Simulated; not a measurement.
# Optical spectrum of VBrClO (model structure), level by level

Settings are changed, step by step, from a base run on VBrClO (model structure). The structure is a model built here, which may or may not match a known phase.

Method: DFT, PBE+U, plane-wave PAW, default files, scalar-relativistic, independent-particle optical response without local fields.

Report form: the programs' logs are mostly left out.

## 1. Starting point

The cell holds 4 atoms: 1 Br, 1 V, 1 Cl and 1 O. Cell: a = 3.653 Å, b = 3.782 Å, c = 30.714 Å, α = 90.0°, β = 90.0°, γ = 90.0°. The Cl of the upper face replaced by Br in a single layer of VCl2O. Vacuum lies along c. The height across the vacuum is the one that the program set for its solve, not the one typed.

## 2. Relaxation

The structure was built or cut out here, so it is relaxed before any spectrum is computed.

This step: DFT, PBE+U, plane-wave PAW, default files, scalar-relativistic, relaxation.

The input, input.yaml:

```yaml
crystal:
  lattice:
    - [3.65261563, 0.0, 0.0]
    - [0.0, 3.78164698, 0.0]
    - [0.0, 0.0, 19.32939532]
  atoms:
    - { symbol: Br, position: [0.0, 0.0, 0.5894209] }
    - { symbol: V, position: [0.5, 0.0, 0.5], spin: 2.0 }
    - { symbol: Cl, position: [0.0, 0.0, 0.4105791] }
    - { symbol: O, position: [0.5, 0.5, 0.5] }
  periodic: [true, true, false]
magnetization:
  spin_polarized: true
kpoints:
  mp_grid: { grid: [7, 7, 1] }
scf:
  occupations: { method: fermi_dirac, width: 0.05 }
hamiltonian:
  xc: pbe
  pseudopotentials: { kind: paw }
  hubbard: [{ species: V, l: d, u_eff: 3.25 }]
output:
  forces: true
  stress: true
relax:
  f_tol: 0.02
  max_steps: 50
  cell: {}
```

Started as:

```
dft run input.yaml --threads 4 --pin off --max-ram 8192MiB --backend cpu --events-out ev --progress --plain --runs-dir out
```

The job ended after 31 s (4 threads of AMD EPYC 9R45, shared host; peak memory 1.1 GiB; 2 min of CPU time).

With the open boundary the program solves in a cell lengthened to 30.7 Å along the normal; volumes below are of that cell.

Step by step:

```csv
step,energy less that of the first step (eV),largest force component (eV/Å),volume (Å³)
1,0.0000,1.2117,424.25
2,-0.2014,0.0519,412.64
3,-0.2373,0.0416,400.16
4,-0.2393,0.0134,402.81
5,-0.2394,0.0060,402.71
6*,-0.2365,0.0061,402.71
7,-0.2366,0.0017,402.38
8*,-0.2366,0.0016,402.38
8*,-0.2366,0.0016,402.38
```

Relaxation steps marked * repeat the geometry before them on a plane-wave basis chosen anew for their cell, so energy and pressure can jump there.

Forces are held to the 4 operations that the run works with; a distortion that breaks them can't arise in this run.

```csv
cell as run,before,after,change
a (Å),3.653,3.625,-0.7 %
b (Å),3.782,3.614,-4.4 %
```

The atoms that moved most (Å, along periodic axes as changes of fractional coordinates times the final cell, across vacuum about the mean position):

```
atom     dx     dy      dz  length
 Cl3  0.000  0.000   0.053   0.053
  V2  0.000  0.000  -0.053   0.053
  O4  0.000  0.000  -0.049   0.049
 Br1  0.000  0.000   0.048   0.048
```

The relaxed structure:

```cif
data_structure
_symmetry_space_group_name_H-M 'P 1'
_symmetry_Int_Tables_number 1
_cell_length_a 3.6252
_cell_length_b 3.6138
_cell_length_c 30.7138
_cell_angle_alpha 90.000
_cell_angle_beta 90.000
_cell_angle_gamma 90.000
_cell_volume 402.38
loop_
_atom_site_label
_atom_site_type_symbol
_atom_site_fract_x
_atom_site_fract_y
_atom_site_fract_z
_atom_site_occupancy
Br1 Br 0.00000 0.00000 0.37252 1
V2 V 0.50000 0.00000 0.31294 1
Cl3 Cl 0.00000 0.00000 0.26013 1
O4 O 0.50000 0.50000 0.31309 1
```

The relaxation ends with a largest force component of 0.0016 eV/Å.

## 3. Spectrum

With the density converged, the vertical transitions are summed over the zone.

This step: DFT, PBE+U, plane-wave PAW, default files, scalar-relativistic, independent-particle optical response without local fields.

input.yaml, the sections that differ from step 2:

```yaml
crystal:
  lattice:
    - [3.6252471776, 0.0, 0.0]
    - [0.0, 3.6138056421, 0.0]
    - [0.0, 0.0, 30.7138077039]
  atoms:
    - { symbol: Br, position: [0.0, 0.0, 0.3725218536] }
    - { symbol: V, position: [0.5, 0.0, 0.3129387232], spin: 2.0 }
    - { symbol: Cl, position: [0.0, 0.0, 0.2601322318] }
    - { symbol: O, position: [0.5, 0.5, 0.3130850802] }
  periodic: [true, true, false]
scf:
  occupations: { method: gaussian, width: 0.02 }
output:
  optics:
    e_range: [0, 10]
    de: 0.05
    sigma: 0.05
    nscf_kmesh: { grid: [14, 14, 1] }
    bands: { spectra_wanted_up_to: 10 }
# magnetization, kpoints, hamiltonian: as in step 2
# relax: removed
```

It took 63 s on 4 threads; peak memory 3.6 GiB.

Read-outs, printed or worked out from the files:

- magnetization: 1.000 μB
- absolute magnetization: 1.575 μB
- site moments: -0.05933, 0.8837, -0.03361, -0.1410 μB
- static polarisability along x: 3.548 Å
- onset (0.5 % absorbance, or the direct gap if higher): 0.5459 eV
- strongest absorbance peak: 3.910 eV
- peak absorbance: 15.08 %
- least direct gap on the mesh: 0.5337 eV
- bands summed: 43
- spectra valid up to: 13.37 eV
- program's estimate of the k-sum error in Im epsilon: 0.24 %
- electrons in the f-sum: 17.39

The absorbance of the free sheet has structure finer than the step of the table below, so its rows give means over 0.25 eV, whole bins alone (the curve runs from 0 to 10 eV). Peaks (eV: height): E ∥ x 3.900: 15.0, 4.400: 13.0, 5.500: 9.45, 6.050: 8.58, 8.800: 5.82; E ∥ y 1.500: 11.1, 3.000: 10.4, 4.850: 5.75, 5.200: 9.29, 6.300: 7.73, 9.850: 7.49.

Absorbance of the free sheet against photon energy; means over each step:

| photon energy (eV) | E ∥ x (%) | E ∥ y (%) |
| --- | --- | --- |
| 0.25 | 0 | 0 |
| 0.50 | 0.277 | 0.00878 |
| 0.75 | 0.921 | 0.254 |
| 1.00 | 0.903 | 1.96 |
| 1.25 | 0.602 | 5.91 |
| 1.50 | 0.613 | 9.99 |
| 1.75 | 0.914 | 6.63 |
| 2.00 | 1.17 | 5.00 |
| 2.25 | 1.02 | 3.96 |
| 2.50 | 0.778 | 4.47 |
| 2.75 | 1.63 | 7.03 |
| 3.00 | 2.78 | 9.30 |
| 3.25 | 4.49 | 5.77 |
| 3.50 | 4.78 | 4.69 |
| 3.75 | 8.66 | 3.55 |
| 4.00 | 13.0 | 2.61 |
| 4.25 | 9.08 | 2.81 |
| 4.50 | 10.8 | 2.51 |
| 4.75 | 6.50 | 3.94 |
| 5.00 | 5.05 | 4.78 |
| 5.25 | 6.54 | 7.33 |
| 5.50 | 8.62 | 6.23 |
| 5.75 | 6.89 | 5.63 |
| 6.00 | 7.29 | 4.69 |
| 6.25 | 6.11 | 6.43 |
| 6.50 | 4.39 | 5.20 |
| 6.75 | 4.98 | 3.67 |
| 7.00 | 4.39 | 2.80 |
| 7.25 | 2.88 | 2.38 |
| 7.50 | 3.36 | 2.56 |
| 7.75 | 2.29 | 2.34 |
| 8.00 | 1.75 | 2.07 |
| 8.25 | 1.30 | 2.50 |
| 8.50 | 3.05 | 2.85 |
| 8.75 | 5.42 | 3.04 |
| 9.00 | 4.24 | 3.19 |
| 9.25 | 3.74 | 3.90 |
| 9.50 | 5.58 | 5.44 |
| 9.75 | 7.32 | 6.71 |

## 4. Spin-orbit coupling

Spin-orbit coupling splits p, d and f bands, most on heavy atoms, and doubles the states to solve for.

This step: DFT, PBE+U, plane-wave PAW, default files, with spin-orbit coupling, independent-particle optical response without local fields.

input.yaml, the sections that differ from step 3:

```yaml
crystal:
  lattice:
    - [3.6252471776, 0.0, 0.0]
    - [0.0, 3.6138056421, 0.0]
    - [0.0, 0.0, 30.7138077039]
  atoms:
    - { symbol: Br, position: [0.0, 0.0, 0.3725218536] }
    - { symbol: V, position: [0.5, 0.0, 0.3129387232], spin: 2.0, spin_axis: [0.0, 0.0, 1.0] }
    - { symbol: Cl, position: [0.0, 0.0, 0.2601322318] }
    - { symbol: O, position: [0.5, 0.5, 0.3130850802] }
  periodic: [true, true, false]
magnetization:
  noncollinear: true
  spin_orbit: true
hamiltonian:
  xc: pbe
  pseudopotentials: { kind: paw_fr }
  hubbard: [{ species: V, l: d, u_eff: 3.25 }]
# kpoints, scf, output: as in step 3
```

Run time: 3.7 min. Hardware: 4 threads; peak memory 6.4 GiB.

Read-outs, printed or worked out from the files:

| Property | Result |
| --- | --- |
| absolute magnetization | 1.576 μB |
| static polarisability along x | 3.584 Å |
| onset (0.5 % absorbance, or the direct gap if higher) | 0.5408 eV |
| strongest absorbance peak | 3.867 eV |
| peak absorbance | 12.32 % |
| least direct gap on the mesh | 0.5223 eV |
| bands summed | 83 |
| spectra valid up to | 13.10 eV |
| program's estimate of the k-sum error in Im epsilon | 0.23 % |
| electrons in the f-sum | 17.04 |

The absorbance of the free sheet, E ∥ x has structure finer than the step of the table below, so its rows give means over 0.5 eV, whole bins alone (the curve runs from 0 to 10 eV). Peaks (eV: height): base run 3.90: 15.0, 4.40: 13.0, 5.50: 9.45, 6.05: 8.58, 8.80: 5.82; spin-orbit coupling 3.85: 12.3, 4.45: 10.8, 5.40: 8.57, 6.05: 8.75, 8.80: 5.74.

The runs together, line E ∥ x. The absorbance of the free sheet, E ∥ x by photon energy; means over each step:

```csv
photon energy (eV),base run (%),spin-orbit coupling (%)
0.5,0.333,0.368
1.0,0.905,0.867
1.5,0.614,0.627
2.0,1.14,1.16
2.5,0.920,0.990
3.0,2.89,3.04
3.5,5.28,5.63
4.0,11.3,10.8
4.5,9.73,9.54
5.0,5.28,5.61
5.5,8.02,7.86
6.0,6.79,6.84
6.5,4.82,4.85
7.0,4.24,4.25
7.5,3.07,3.10
8.0,1.66,1.72
8.5,3.15,3.28
9.0,4.39,4.31
9.5,5.51,5.56
```

The static polarisability goes from 3.55 to 3.58 Å, the least direct gap goes from 0.534 to 0.522 eV, the onset goes from 0.546 to 0.541 eV and the strongest peak goes from 3.91 to 3.87 eV, at 3.5 times the base run's time.

## 5. Outcome

- static polarisability along x: 3.55 Å
- onset (0.5 % absorbance, or the direct gap if higher): 0.546 eV
- strongest absorbance peak: 3.91 eV
- peak absorbance: 15.1 %

**Reading.** The static polarisability moves in “spin-orbit coupling” (+1 %). In the base run the highest peak of the absorbance is 15.1 % of normally incident light, at 3.91 eV (E ∥ x, up to 10 eV). Excitons and phonon-assisted transitions are missing, and so are local fields. In the base run ε includes the program's bounded estimate of what the bands above those summed add. The magnetic state comes from one start and need not be the lowest. In the base run the cell is 30.7 Å high, and the in-plane polarisability is (ε − 1) times that height over 4π; a run in another cell uses its own height.

[Logs are printed without paths, hosts, clocks, repeated set-up lines and the standing remarks that a program may print on its own settings, such as how far it seeks lower states.]

[Hosts, paths, dates, database ids (printed as entryN), source tags and the programs' standing remarks are cut or masked in the printed files.]
